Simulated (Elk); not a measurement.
# Cost against accuracy in the optics of Cu3N, part 2 of 2

Settings are changed, step by step, from a base run on Cu3N. The cell comes from an older database entry, whose edges can differ from later determinations, mostly by under a per cent.

Elk 11.2.3 (patched build); DFT, LDA, all-electron APW+lo, Dirac cores, scalar-relativistic bands, independent-particle optical response without local fields.

So far. Step 7 (Functional PBE): ε∞ stays at 11.6, at about the same cost with the bands' step included (this step alone took 1.3 s, against 1.2 s). Step 8 (Ground state with TB-mBJ): With TB-mBJ the gap on the mesh is 1.02 eV, against 0.99 eV in the first ground state.

The database entry behind the starting cell differs from later determinations by our own check (0.1 to 0.3 % short, probably kX units), so it need not match the best structure at ambient conditions.

## Step 9: Functional TB-mBJ

The TB-mBJ potential is a meta-GGA potential fitted to gaps; it has no energy functional, so it serves for bands and spectra only.

This step: DFT, mBJ, all-electron APW+lo, Dirac cores, scalar-relativistic bands, independent-particle optical response without local fields (Elk 11.2.3 (patched build)).

elk.in reads:

```
tasks
  121

optcomp
  1 1

xctype
  100 208 12

metagga
  .true.

nempty
  9

lorbcnd
  .true.

rgkmax
  7.0

swidth
  0.0055124

wplot
  400 100 0
  0.0 0.58799

sppath
  './'

avec
  7.194187356450 0.000000000000 0.000000000000
  0.000000000000 7.194187356450 0.000000000000
  0.000000000000 0.000000000000 7.194187356450

atoms
  2
  'Cu.in'
  3
  0.000000000000 0.000000000000 0.500000000000   0.000 0.000 0.000
  0.000000000000 0.500000000000 0.000000000000   0.000 0.000 0.000
  0.500000000000 0.000000000000 0.000000000000   0.000 0.000 0.000
  'N.in'
  1
  0.000000000000 0.000000000000 0.000000000000   0.000 0.000 0.000

ngridk
  7 7 7
```

Started as:

```
$ OMP_NUM_THREADS=4 elk
```

The log of the run:

```text
┌─────────────────────────────────┐
│ Elk code version 11.2.3 started │
└─────────────────────────────────┘

Info(readinput): parameters set by metagga option
 lmaxi : 2
 gmaxvr :    16.00000000
 nrmtscf :    3.000000000
 msmgmt : 4
 epspot :    1000000.000
 epsengy :   0.1000000000E-05
 rminall :   0.1000000000E-04

┌────────────────────┐
│ Current task : 121 │
└────────────────────┘
Info(checkmt): changed muffin-tin radius of species 1 (Cu) from   2.4000 to   2.0269
Info(checkmt): changed muffin-tin radius of species 2 (N) from   1.8000 to   1.5202

Info(dielectric):
 dielectric tensor written to EPSILON_ij.OUT
 optical conductivity written to SIGMA_ij.OUT
 for components
  i = 1, j = 1

┌──────────────────┐
│ Elk code stopped │
└──────────────────┘
```

Wall time 1.5 s (4 threads of Intel Xeon 6975P-C (Granite Rapids), shared host); peak memory 0.06 GiB; 5.5 s of CPU time.

Numbers from this step:

| Quantity | Value |
| --- | --- |
| electronic dielectric constant ε∞, mean over x, y and z (by symmetry where fewer were run) | 10.27 |

TB-mBJ gaps from this build of Elk lie 0.1 to 0.25 eV off published all-electron values in test cases.

The Im ε has structure finer than the step of the table below, so its rows give means over 0.5 eV, whole bins alone (the curve runs from 0 to 16.0 eV). Peaks (eV: height): base run 1.84: 20.5, 3.28: 11.8; functional TB-mBJ 2.00: 20.0, 3.32: 12.8.

The runs together. Table of Im ε by photon energy; means over each step:

```tsv
photon energy (eV)	base run	functional TB-mBJ
0.5	0.329	0.224
1.0	1.25	0.688
1.5	8.30	3.42
2.0	13.4	15.1
2.5	5.31	6.29
3.0	9.43	6.92
3.5	8.54	9.93
4.0	5.71	5.26
4.5	5.29	5.28
5.0	4.96	5.31
5.5	4.66	4.88
6.0	4.95	3.99
6.5	4.61	3.85
7.0	4.00	3.58
7.5	3.31	2.79
8.0	3.08	2.22
8.5	3.65	2.46
9.0	3.15	2.97
9.5	3.41	2.88
10.0	2.77	2.59
10.5	2.60	2.42
11.0	1.78	1.95
11.5	1.51	1.56
12.0	1.77	1.40
12.5	1.70	1.49
13.0	1.60	1.35
13.5	1.25	1.55
14.0	1.33	1.30
14.5	1.03	1.16
15.0	0.891	1.05
15.5	0.889	0.931
```

ε∞ goes from 11.6 to 10.3, at 6.7 times the base run's time with the bands' step included (this step alone took 1.5 s, against 1.2 s).

## Step 10: RPA with local fields, TB-mBJ

Local fields let the induced charge screen the field inside the cell, which as a rule lowers ε, most along directions where the density is uneven.

This step: DFT, mBJ, all-electron APW+lo, Dirac cores, scalar-relativistic bands, RPA, optical limit (Elk 11.2.3 (patched build)).

elk.in: that of step 9 with these lines changed.

```diff
@@ -1,3 +1,9 @@
 tasks
-  121
+  320
+
+fxctype
+  1
+
+gmaxrf
+  2.0
```

Started as:

```
$ OMP_NUM_THREADS=4 elk
```

The log of the run:

```text
┌─────────────────────────────────┐
│ Elk code version 11.2.3 started │
└─────────────────────────────────┘

Info(readinput): parameters set by metagga option
 lmaxi : 2
 gmaxvr :    16.00000000
 nrmtscf :    3.000000000
 msmgmt : 4
 epspot :    1000000.000
 epsengy :   0.1000000000E-05
 rminall :   0.1000000000E-04

┌────────────────────┐
│ Current task : 320 │
└────────────────────┘
Info(checkmt): changed muffin-tin radius of species 1 (Cu) from   2.4000 to   2.0269
Info(checkmt): changed muffin-tin radius of species 2 (N) from   1.8000 to   1.5202
```

Run time: 8.8 min. Hardware: 4 threads; peak memory 0.23 GiB.

The run was cut off at its time limit.

## Step 11: Bootstrap kernel, TB-mBJ

This step: DFT, mBJ, all-electron APW+lo, Dirac cores, scalar-relativistic bands, linear-response TDDFT with the bootstrap kernel, optical limit (Elk 11.2.3 (patched build)).

elk.in: that of step 10 with these lines changed.

```diff
@@ -4,3 +4,3 @@
 fxctype
-  1
+  210
```

Started as:

```
$ OMP_NUM_THREADS=4 elk
```

The log of the run:

```text
┌─────────────────────────────────┐
│ Elk code version 11.2.3 started │
└─────────────────────────────────┘

Info(readinput): parameters set by metagga option
 lmaxi : 2
 gmaxvr :    16.00000000
 nrmtscf :    3.000000000
 msmgmt : 4
 epspot :    1000000.000
 epsengy :   0.1000000000E-05
 rminall :   0.1000000000E-04

Info(elk): several copies of Elk may be running in this path
(this could be intentional, or result from a previous crash,
 or arise from an incorrect MPI compilation)

┌────────────────────┐
│ Current task : 320 │
└────────────────────┘
Info(checkmt): changed muffin-tin radius of species 1 (Cu) from   2.4000 to   2.0269
Info(checkmt): changed muffin-tin radius of species 2 (N) from   1.8000 to   1.5202
```

It took 8.8 min on 4 threads; peak memory 0.24 GiB.

The run was cut off at its time limit.

## Step 12: The ladder

Missteps, static runs and runs along another axis are left out of this table.

Times include the step that made the bands; memory is that of the last step alone.

Times are for 4 threads of Intel Xeon 6975P-C (Granite Rapids), shared host. The series side by side:

```tsv
no.	run	electronic dielectric constant ε∞, mean over x, y and z (by symmetry where fewer were run)	time	memory (GiB)
1	independent particles	11.57	14 s	0.04
2	RPA with local fields	10.84	6.9 min	0.15
3	bootstrap kernel	11.64	6.9 min	0.15
4	functional PBE	11.64	16 s	0.04
5	functional TB-mBJ	10.27	96 s	0.06
```

## Step 13: Summary of results

```json
{
  "electronic dielectric constant ε∞, mean over x, y and z (by symmetry where fewer were run) (independent particles)": "11.6"
}
```

ε∞ moves most in “functional TB-mBJ” (-11 %) and “RPA with local fields” (-6 %). It changes by under 1 % in “bootstrap kernel, local fields included” and “functional PBE”. On the mesh the gap is 0.99 eV and the least direct gap 1.36 eV, so on this mesh the band edges lie at different points. With PBE the gap on the mesh is 0.98 eV, against 0.99 eV in the first ground state. With TB-mBJ the gap on the mesh is 1.02 eV, against 0.99 eV in the first ground state. Across the runs of step 12 the electronic dielectric constant ε∞, mean over x, y and z (by symmetry where fewer were run) runs from 10.3 (functional TB-mBJ) to 11.6 (bootstrap kernel), while the wall time spans a factor of 29. In the base spectrum excitons and phonon-assisted transitions are missing, and so are local fields; LDA gaps are as a rule too small, which pulls the onset down and ε∞ up. Long-range and bootstrap kernels model the attraction of electron and hole only roughly. In the base run the sum runs over mesh points 0.24 Å⁻¹ apart with no interpolation, so peaks are partly noise of the mesh and static values carry its error. Besides steps told in other documents, this task had 2 steps that ran out of time; those not told in a step above aren't shown.

[Machine, clock and banner lines and Python warnings are left out of the logs.]

[Logs are printed without paths, hosts, clocks, repeated set-up lines and the standing remarks that a program may print on its own settings, such as how far it seeks lower states.]

[Hosts, paths, dates, database ids (printed as entryN), source tags and the programs' standing remarks are cut or masked in the printed files.]
